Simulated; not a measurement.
## V_N (−1) in a 54-atom cell of AlN (F-43m)

How does the lattice of AlN (F-43m) respond to V_N at charge −1, and which states lie at the filling edge? The model is a cell of 54 host atoms with 1 N taken out.

Main program and level: unnamed code; plane-wave PAW DFT, r2SCAN; relaxation and single points of a defect supercell at fixed charge in a uniform background.

## (1) The structure

The cell holds 53 atoms: 27 Al and 26 N. Cell: a = 9.269 Å, b = 9.269 Å, c = 9.269 Å, α = 60.0°, β = 60.0°, γ = 60.0°. It derives from AlN (space group F-43m). Nearest the centre at fractional (0.417, 0.417, 0.417): Al28 at 1.89 Å, Al32 at 1.89 Å, Al44 at 1.89 Å, Al27 at 1.89 Å, N24 at 3.09 Å, N29 at 3.09 Å, N31 at 3.09 Å, N12 at 3.09 Å. The cell carries charge −1.

As a file:

```xyz
53
Lattice="0.0000 6.5542 6.5542 6.5542 0.0000 6.5542 6.5542 6.5542 0.0000" Properties=species:S:1:pos:R:3 pbc="T T T"
Al    0.0000    0.0000    0.0000
N     1.0924    1.0924    1.0924
Al    2.1847    2.1847    0.0000
N     3.2771    3.2771    1.0924
Al    4.3695    4.3695    0.0000
N     5.4618    5.4618    1.0924
Al    2.1847    0.0000    2.1847
N     3.2771    1.0924    3.2771
Al    4.3695    2.1847    2.1847
N     5.4618    3.2771    3.2771
Al    6.5542    4.3695    2.1847
N     7.6466    5.4618    3.2771
Al    4.3695    0.0000    4.3695
N     5.4618    1.0924    5.4618
Al    6.5542    2.1847    4.3695
N     7.6466    3.2771    5.4618
Al    8.7389    4.3695    4.3695
N     9.8313    5.4618    5.4618
Al    0.0000    2.1847    2.1847
N     1.0924    3.2771    3.2771
Al    2.1847    4.3695    2.1847
N     3.2771    5.4618    3.2771
Al    4.3695    6.5542    2.1847
N     5.4618    7.6466    3.2771
Al    2.1847    2.1847    4.3695
N     3.2771    3.2771    5.4618
Al    4.3695    4.3695    4.3695
Al    6.5542    6.5542    4.3695
N     7.6466    7.6466    5.4618
Al    4.3695    2.1847    6.5542
N     5.4618    3.2771    7.6466
Al    6.5542    4.3695    6.5542
N     7.6466    5.4618    7.6466
Al    8.7389    6.5542    6.5542
N     9.8313    7.6466    7.6466
Al    0.0000    4.3695    4.3695
N     1.0924    5.4618    5.4618
Al    2.1847    6.5542    4.3695
N     3.2771    7.6466    5.4618
Al    4.3695    8.7389    4.3695
N     5.4618    9.8313    5.4618
Al    2.1847    4.3695    6.5542
N     3.2771    5.4618    7.6466
Al    4.3695    6.5542    6.5542
N     5.4618    7.6466    7.6466
Al    6.5542    8.7389    6.5542
N     7.6466    9.8313    7.6466
Al    4.3695    4.3695    8.7389
N     5.4618    5.4618    9.8313
Al    6.5542    6.5542    8.7389
N     7.6466    7.6466    9.8313
Al    8.7389    8.7389    8.7389
N     9.8313    9.8313    9.8313
```

Screening for the image-charge correction: ε∞ = 4.64, ε0 = 8.51, computed on the host (DFPT, PBEsol, on the r2SCAN cell), and a cell off the functional's own equilibrium shifts the ionic part.

The cell's shortest repeat is 9.3 Å.

## (2) Relaxing the atoms, r2SCAN

Each atom starts 0.05 Å or so off its site in a random direction: a symmetric start keeps its symmetry, and would miss off-centre moves and Jahn–Teller distortions. Forces are taken at one point at (¼, ¼, ¼). The cell holds 1 electron more than the neutral one, with a uniform background that keeps it neutral on the whole.

The input, qm1.relax/input.yaml:

```yaml
crystal:
  lattice:
    - [0.0, 2.18472995, 2.18472995]
    - [2.18472995, 0.0, 2.18472995]
    - [2.18472995, 2.18472995, 0.0]
  atoms:
    - { symbol: Al, position: [0.0, 0.0, 0.0] }
    - { symbol: "N", position: [0.25, 0.25, 0.25] }
  supercell: [3, 3, 3]
  defects: [{ vacancy: 27 }]
total_charge: -1
basis:
  ecutwfc: 500
  xc_grid: 2
hamiltonian:
  xc: r2scan
  pseudopotentials: { kind: paw, paw: { folder: soft_1 } }
kpoints:
  mp_grid: { grid: [1, 1, 1], shift: [0.25, 0.25, 0.25] }
scf:
  occupations: { method: fixed }
  max_iter: 80
output:
  forces: true
  charged_corrections: { epsilon: 4.64, static_epsilon: 8.51 }
relax:
  f_tol: 0.02
  max_steps: 80
  random_displacement: { amplitude: 0.05, seed: 1735 }
checkpoint:
  write: "../qm1.relax.run"
  compress: false
  write_wavefunctions: true
  write_every: 100000
```

Started as:

```bash
$ dft run input.yaml --threads 4 --pin off --max-ram 7536MiB --backend cpu --events-out ev --progress --plain --runs-dir out
```

Numbers of over 12 decimals in the logs are rounded to 6 here.

Log:

```text
[... repeated set-up lines and file paths are left out, and long positions are rounded to six places ...]
Engine: dft, x86_64-unknown-linux-gnu
Pseudopotentials: kind: paw
Pseudopotential: Al, paw, valence charge 3, recommended cutoff 500 eV (meta_gga), soft_1/Al.paw
Pseudopotential: N, paw, valence charge 5, recommended cutoff 500 eV (meta_gga), soft_1/N.paw
Functional definition: r2SCAN
  parameter k0 = 0.174
  parameter k1 = 0.065
  parameter a1 = 4.9479
  exchange = r2scan_x(k0 = k0, k1 = k1, a1 = a1)
  correlation = r2scan_c
Crystal: 53 atoms, lattice volume = 563.102 Å³
Basis set: ecut = 500 eV, 14331 PW (Γ), exchange–correlation on 144×144×144 points (8 copies of the dense FFT grid, shifted against one another)
Bands: 159, of which v1, the nominal top of the filled ones, is band 106 counted from 1 (105 counted from 0)
Symmetry: 1 space group operations
k-points: 1
Non-local potential: Al, projectors of the file, l = 0: 2, l = 1: 2, l = 2: 1
Non-local potential: N, projectors of the file, l = 0: 2, l = 1: 2, l = 2: 1
PAW form: soft (Blöchl's): semilocal exchange-correlation on the pseudo side does not see the compensation charge
PAW frozen core: Al, regenerated for the run's functional (the file was generated under x = pbe(κ = 0.804, μ = 0.219515), c = pbe(β = 0.066725))
PAW frozen core: N, regenerated for the run's functional (the file was generated under x = pbe(κ = 0.804, μ = 0.219515), c = pbe(β = 0.066725))
PAW one-centre angular grid: Al, 302 points (default); XC on 160 Gauss nodes
PAW one-centre angular grid: N, 302 points (default); XC on 160 Gauss nodes
Initial density: superposition of atomic densities (chi_scale 0.1, normalization cell, long waves kept (reshape's long-wave potential 0.18 eV rms))
Initial wavefunctions: pseudopotential atomic-orbital guess
Functional: x = r2scan, c = r2scan; τ floored in thin density (d = 2e-4 eV/Å³)
SCF iter   1: F=—  HF=-24686.250609 eV  |F-HF|=—  |Δ(HF+E_count)|=         —  Δρ=1.28e-1  dr2=1.14e2  dr2_τ=1.38e1  ethr=3.10e-3  ⟨swp⟩=4.0  Hψ=513  notcnv=0  defer=50
preconditioner: auto → Resta (q_TF=auto, 2.318 Å⁻¹)  ε∞=3.3  [insulator: Δε(μ)=0.362 eV  Ē_g=15.002 eV  n_scr=112 (ndim 8)  ℏωp=22.8 eV  f_vac=0.000  ε∞_Penn≈3.3]
SCF iter   2: F=—  HF=-24659.565567 eV  |F-HF|=—  |Δ(HF+E_count)|=    2.67e1  Δρ=4.60e-2  dr2=8.04e0  dr2_τ=2.54e0  ethr=3.10e-3  ⟨swp⟩=4.0  Hψ=349  notcnv=0  defer=48
SCF iter   3: F=—  HF=-24661.756070 eV  |F-HF|=—  |Δ(HF+E_count)|=    2.19e0  Δρ=2.34e-2  dr2=1.99e0  dr2_τ=1.08e-1  ethr=3.10e-3  ⟨swp⟩=3.0  Hψ=229  notcnv=0  defer=49
SCF iter   4: F=—  HF=-24662.019283 eV  |F-HF|=—  |Δ(HF+E_count)|=   2.63e-1  Δρ=2.57e-3  dr2=3.73e-2  dr2_τ=4.20e-3  ethr=9.37e-4  ⟨swp⟩=3.0  Hψ=222  notcnv=0  defer=48
SCF iter   5: F=—  HF=-24662.018849 eV  |F-HF|=—  |Δ(HF+E_count)|=   4.35e-4  Δρ=1.17e-3  dr2=9.67e-3  dr2_τ=9.62e-4  ethr=1.76e-5  ⟨swp⟩=3.0  Hψ=216  notcnv=0  defer=51
SCF iter   6: F=—  HF=-24662.018100 eV  |F-HF|=—  |Δ(HF+E_count)|=   7.49e-4  Δρ=2.75e-4  dr2=4.36e-4  dr2_τ=3.07e-5  ethr=4.56e-6  ⟨swp⟩=3.0  Hψ=257  notcnv=0  defer=51
SCF iter   7: F=—  HF=-24662.018315 eV  |F-HF|=—  |Δ(HF+E_count)|=   2.15e-4  Δρ=1.37e-4  dr2=1.38e-4  dr2_τ=1.38e-5  ethr=2.06e-7  ⟨swp⟩=2.0  Hψ=214  notcnv=0  defer=51
SCF iter   8: F=-24662.018314 eV  HF=-24662.018312 eV  |F-HF|=2.13e-6  |Δ(HF+E_count)|=   2.58e-6  Δρ=2.91e-5  dr2=3.84e-6  dr2_τ=4.19e-7  ethr=4.72e-9  ⟨swp⟩=3.0  Hψ=539  notcnv=0
SCF 1 converged in 8 iterations: F = -24662.018314 eV  dr2 = 3.84e-6
  greatest PAW one-centre occupation: 0.803 electrons in one spin orbital (limit 2), on the N atom at site 9 (counted from 0), in its partial waves of l = 0
relax step   1: F+E_penalty+E_count = -24662.01831420 eV  Δ(F+E_penalty+E_count) = +0.000e0 eV  max|allowed force component| = 2.258e0 eV/Å  Δτ_max = 0.0000 Å  (8 SCF iters, dr2 threshold 1.00e-5 eV, accepted)
[... the SCF cycles and remarks between the steps are left out from here to the last step ...]
relax step   2: F+E_penalty+E_count = -24663.35297343 eV  Δ(F+E_penalty+E_count) = -1.335e0 eV  max|allowed force component| = 1.140e0 eV/Å  Δτ_max = 0.1172 Å  (6 SCF iters, dr2 threshold 1.00e-4 eV, accepted)
relax step   3: F+E_penalty+E_count = -24663.80036931 eV  Δ(F+E_penalty+E_count) = -4.474e-1 eV  max|allowed force component| = 6.804e-1 eV/Å  Δτ_max = 0.1443 Å  (6 SCF iters, dr2 threshold 8.12e-5 eV, accepted)
relax step   4: F+E_penalty+E_count = -24663.52699760 eV  Δ(F+E_penalty+E_count) = +2.734e-1 eV  max|allowed force component| = 1.382e0 eV/Å  Δτ_max = 0.2000 Å  (6 SCF iters, dr2 threshold 1.00e-4 eV, rejected (line search))
relax step   5: F+E_penalty+E_count = -24663.97241482 eV  Δ(F+E_penalty+E_count) = -1.720e-1 eV  max|allowed force component| = 2.273e-1 eV/Å  Δτ_max = 0.0818 Å  (8 SCF iters, accepted)
relax step   6: F+E_penalty+E_count = -24663.95802888 eV  Δ(F+E_penalty+E_count) = +1.439e-2 eV  max|allowed force component| = 3.245e-1 eV/Å  Δτ_max = 0.0803 Å  (6 SCF iters, dr2 threshold 5.77e-6 eV, rejected (line search))
relax step   7: F+E_penalty+E_count = -24664.00454511 eV  Δ(F+E_penalty+E_count) = -3.213e-2 eV  max|allowed force component| = 5.613e-2 eV/Å  Δτ_max = 0.0391 Å  (8 SCF iters, accepted)
relax step   8: F+E_penalty+E_count = -24664.00619254 eV  Δ(F+E_penalty+E_count) = -1.647e-3 eV  max|allowed force component| = 2.181e-2 eV/Å  Δτ_max = 0.0135 Å  (6 SCF iters, accepted)
SCF iter   1: F=—  HF=-24664.006616 eV  |F-HF|=—  |Δ(HF+E_count)|=         —  Δρ=1.34e-4  dr2=1.18e-4  dr2_τ=1.88e-4  ethr=5.65e-7  ⟨swp⟩=4.0  Hψ=315  notcnv=0  defer=51
SCF iter   2: F=—  HF=-24664.006592 eV  |F-HF|=—  |Δ(HF+E_count)|=   2.34e-5  Δρ=6.09e-5  dr2=2.12e-5  dr2_τ=1.36e-6  ethr=5.54e-8  ⟨swp⟩=3.0  Hψ=265  notcnv=0  defer=48
SCF iter   3: F=—  HF=-24664.006363 eV  |F-HF|=—  |Δ(HF+E_count)|=   2.29e-4  Δρ=2.45e-5  dr2=3.56e-6  dr2_τ=4.08e-7  ethr=9.99e-9  ⟨swp⟩=3.0  Hψ=215  notcnv=0  defer=48
SCF iter   4: F=—  HF=-24664.006364 eV  |F-HF|=—  |Δ(HF+E_count)|=   2.06e-8  Δρ=4.85e-6  dr2=1.23e-7  dr2_τ=5.48e-9  ethr=1.68e-9  ⟨swp⟩=2.0  Hψ=191  notcnv=0  defer=48
SCF iter   5: F=-24664.006364 eV  HF=-24664.006364 eV  |F-HF|=1.51e-8  |Δ(HF+E_count)|=   4.91e-8  Δρ=1.96e-6  dr2=2.58e-8  dr2_τ=3.27e-9  ethr=4.72e-11  ⟨swp⟩=4.0  Hψ=377  notcnv=0
SCF 9 converged in 5 iterations: F = -24664.006364 eV  dr2 = 2.58e-8
relax step   9: F+E_penalty+E_count = -24664.00636355 eV  Δ(F+E_penalty+E_count) = -1.710e-4 eV  max|allowed force component| = 3.695e-3 eV/Å  Δτ_max = 0.0019 Å  (5 SCF iters, accepted)
NSCF: frozen V_eff on 1 k-points
the band table was solved once a step of the walk had ended and its energy, with any forces and stress, was formed, with the checks that follow a solve (930 applications of the Hamiltonian). They found nothing against the state; [...]
iter 1 solved again at ethr=1.22e-11 eV; its pass at ethr=3.10e-3 eV (dr2=2.59e-8 eV) is discarded
SCF iter   1: F=—  HF=-24664.006364 eV  |F-HF|=—  |Δ(HF+E_count)|=         —  Δρ=1.96e-6  dr2=2.57e-8  dr2_τ=3.26e-9  ethr=1.22e-11  ⟨swp⟩=1.0  Hψ=442  notcnv=0
SCF iter   2: F=-24664.006364 eV  HF=-24664.006364 eV  |F-HF|=1.33e-9  |Δ(HF+E_count)|=   2.83e-9  Δρ=5.65e-7  dr2=1.85e-9  dr2_τ=5.54e-10  ethr=1.21e-11  ⟨swp⟩=3.0  Hψ=366  notcnv=0
SCF 10 converged in 2 iterations: F = -24664.006364 eV  dr2 = 1.85e-9
NSCF: frozen V_eff on 1 k-points
the band table was solved once a step of the walk had ended and its energy, with any forces and stress, was formed, with the checks that follow a solve (624 applications of the Hamiltonian). They found nothing against the state; [...]
SCF converged after 2 iterations
Free energy (F): -24664.006364 eV
Harris-Foulkes:  -24664.006364 eV  (|F-HF|=1.33e-9)
Internal energy: -24664.006364 eV  (E = F + TS)
E sigma→0 (E₀):  -24664.006364 eV
Fermi energy:    10.238139 eV
--- Per-component energies (eV) ---
  E_band       = 303.198772
  E_kinetic    = 4142.946578
  E_local      = -5675.919043  (includes V_loc(G=0)·N_el)
  E_nonlocal   = 1144.019382
  E_hartree    = 2138.766176
  E_xc         = -2545.929462
  E_vxc        = -3106.525829  (∫ρ·V_xc dr)
  E_paw        = -16205.518983  (= ΣΔE_a)
  E_vpaw       = -644.183373  (= ΣTr[D̂ρ^β])
  E_aug_tail   = -0.000115  (compensation charges beyond the density's cutoff)
  E_vtau       = 165.328919  (kinetic-family band-sum trace: ∫τ·v_τ [+ j·A + Jᵃ·Aᵃ] dr)
  E_ewald      = -7659.979294
  E_core_change = -2.391603  (= ΣΔE_core)
  E_smearing   = -0.000000  (= −TS)
  E_closure    = 0.000000  (closes the sum)
  E_deformation_potential = -17.003305  (in the stress; not in F)
  Σ components = -24664.006364   (vs F -24664.006364, Δ=0.00e0)
--- Forces (eV/Å), atoms counted from 1 ---
  atom   1  Al     0.00017966     0.00079508    -0.00054335
  atom   2  N     -0.00026768     0.00179402    -0.00175568
  [... 9 atoms left out ...]
  atom  12  N      0.00005425    -0.00271334     0.00361980
  [... 3 atoms left out ...]
  atom  16  N      0.00099848     0.00101393    -0.00102601
  [... 10 atoms left out ...]
  atom  27  Al    -0.00198873    -0.00051074    -0.00047306
  atom  28  Al     0.00164717    -0.00049258    -0.00238552
  atom  29  N     -0.00245761     0.00091315     0.00220362
  [... 1 atom left out ...]
  atom  31  N      0.00023937     0.00033386     0.00169365
  atom  32  Al    -0.00077143    -0.00210579    -0.00002275
  atom  33  N      0.00332898     0.00144571     0.00154889
  [... 10 atoms left out ...]
  atom  44  Al    -0.00037905    -0.00064940    -0.00067139
  atom  45  N     -0.00004042     0.00186326    -0.00319279
  [... 8 atoms left out ...]
  max |Σ_I F_I| component: 4.06e-3 eV/Å
--- Charged-cell corrections in eV (Makov–Payne, q = -1.000 e, ε = 8.510) ---
  F (periodic)     = -24664.006364  (uncorrected; the corrections below are reported, never added to it)
  E_corr1          = +0.295917  (monopole, q²α_M/2εL)
  F Makov-Payne    = -24663.710447  (F + E_corr1; no measured alignment; for a localised charge, not one spread in a band: unchecked)
  no potential alignment in this run, which stands beside a crystal: run the host's input off dft write-host-input, and read the two finished runs by dft place-levels (neither reads a slab, a wire or a sheet, whose cell leaves a vacuum)
--- Band table (eV) ---
  k-point 0: bands = ["-9.0217", "-8.2909", "-7.9265", "-7.8811", [... 151 left out ...] "17.7838", "18.0907", "18.2388", "18.2561"]
--- Relaxed structure (9 steps of the walk, 7 accepted, 0 SCFs on fresh bases) ---
  F+E_penalty+E_count = -24664.00636355 eV   max|allowed force component| = 3.695e-3 eV/Å
  atoms:
    - { symbol: Al, position: [0.000305, -0.000591, -0.000728] }
    - { symbol: N, position: [0.083962, 0.082938, 0.082917] }
    [... 9 atoms left out ...]
    - { symbol: N, position: [0.092674, 0.415262, 0.744817] }
    [... 3 atoms left out ...]
    - { symbol: N, position: [0.079255, 0.752385, 0.421163] }
    [... 10 atoms left out ...]
    - { symbol: Al, position: [0.324935, 0.354132, 0.323902] }
    - { symbol: Al, position: [0.358245, 0.328021, 0.657897] }
    - { symbol: N, position: [0.414816, 0.420964, 0.756345] }
    [... 1 atom left out ...]
    - { symbol: N, position: [0.422223, 0.752394, 0.078188] }
    - { symbol: Al, position: [0.328891, 0.653896, 0.327829] }
    - { symbol: N, position: [0.415635, 0.744825, 0.414583] }
    [... 10 atoms left out ...]
    - { symbol: Al, position: [0.658994, 0.328005, 0.357197] }
    - { symbol: N, position: [0.757398, 0.420967, 0.413799] }
    [... 8 atoms left out ...]
```

It took 1.9 min on 4 threads of Intel Xeon Platinum 8259CL at 2.50GHz (Skylake/Cascade Lake), shared host; peak memory 1.2 GiB.

Step by step:

| step | energy less that of the first step (eV) | largest force component (eV/Å) |
| --- | --- | --- |
| 1 | 0.0000 | 2.2577 |
| 2 | -1.3347 | 1.1396 |
| 3 | -1.7821 | 0.6804 |
| 4 | -1.5087 | 1.3820 |
| 5 | -1.9541 | 0.2273 |
| 6 | -1.9397 | 0.3245 |
| 7 | -1.9862 | 0.0561 |
| 8 | -1.9879 | 0.0218 |
| 9 | -1.9880 | 0.0037 |

Relaxation steps 4, 6 were tried and not accepted.

The atoms that moved most (Å, from the sites as typed, ahead of the random displacement, the mean shift of all atoms taken out):

| atom | dx | dy | dz | length |
| --- | --- | --- | --- | --- |
| Al28 | -0.089 | 0.106 | 0.125 | 0.186 |
| Al44 | 0.125 | 0.106 | -0.089 | 0.186 |
| Al32 | -0.117 | -0.065 | -0.117 | 0.177 |
| Al27 | 0.078 | -0.117 | 0.077 | 0.160 |
| N45 | 0.012 | 0.030 | 0.073 | 0.080 |
| N29 | 0.073 | 0.030 | 0.012 | 0.080 |
| N43 | 0.049 | 0.027 | -0.040 | 0.069 |
| N12 | -0.040 | 0.028 | 0.048 | 0.069 |

The largest force component ends at 0.0037 eV/Å, within the tolerance of 0.02 eV/Å. The energy fell by 1.99 eV, counted from the randomly displaced start.

The atoms nearest to the centre after the run:

| atom | distance (Å) |
| --- | --- |
| Al32 | 1.801 |
| Al28 | 1.834 |
| Al44 | 1.842 |
| Al27 | 1.876 |
| N12 | 3.022 |
| N33 | 3.027 |
| N43 | 3.032 |
| N22 | 3.037 |

[end of part 1 of 2]

[Logs are printed without paths, hosts, clocks, repeated set-up lines and the standing remarks that a program may print on its own settings, such as how far it seeks lower states.]

[Hosts, paths, dates, database ids (printed as entryN), source tags and the programs' standing remarks are cut or masked in the printed files.]

[A defect's name tells the site on which it was built; relaxed atoms can leave that site.]

[For some hosts the program warned that the k-mesh of the response run may be too coarse for force constants and the static dielectric constant; such warnings are not shown here.]
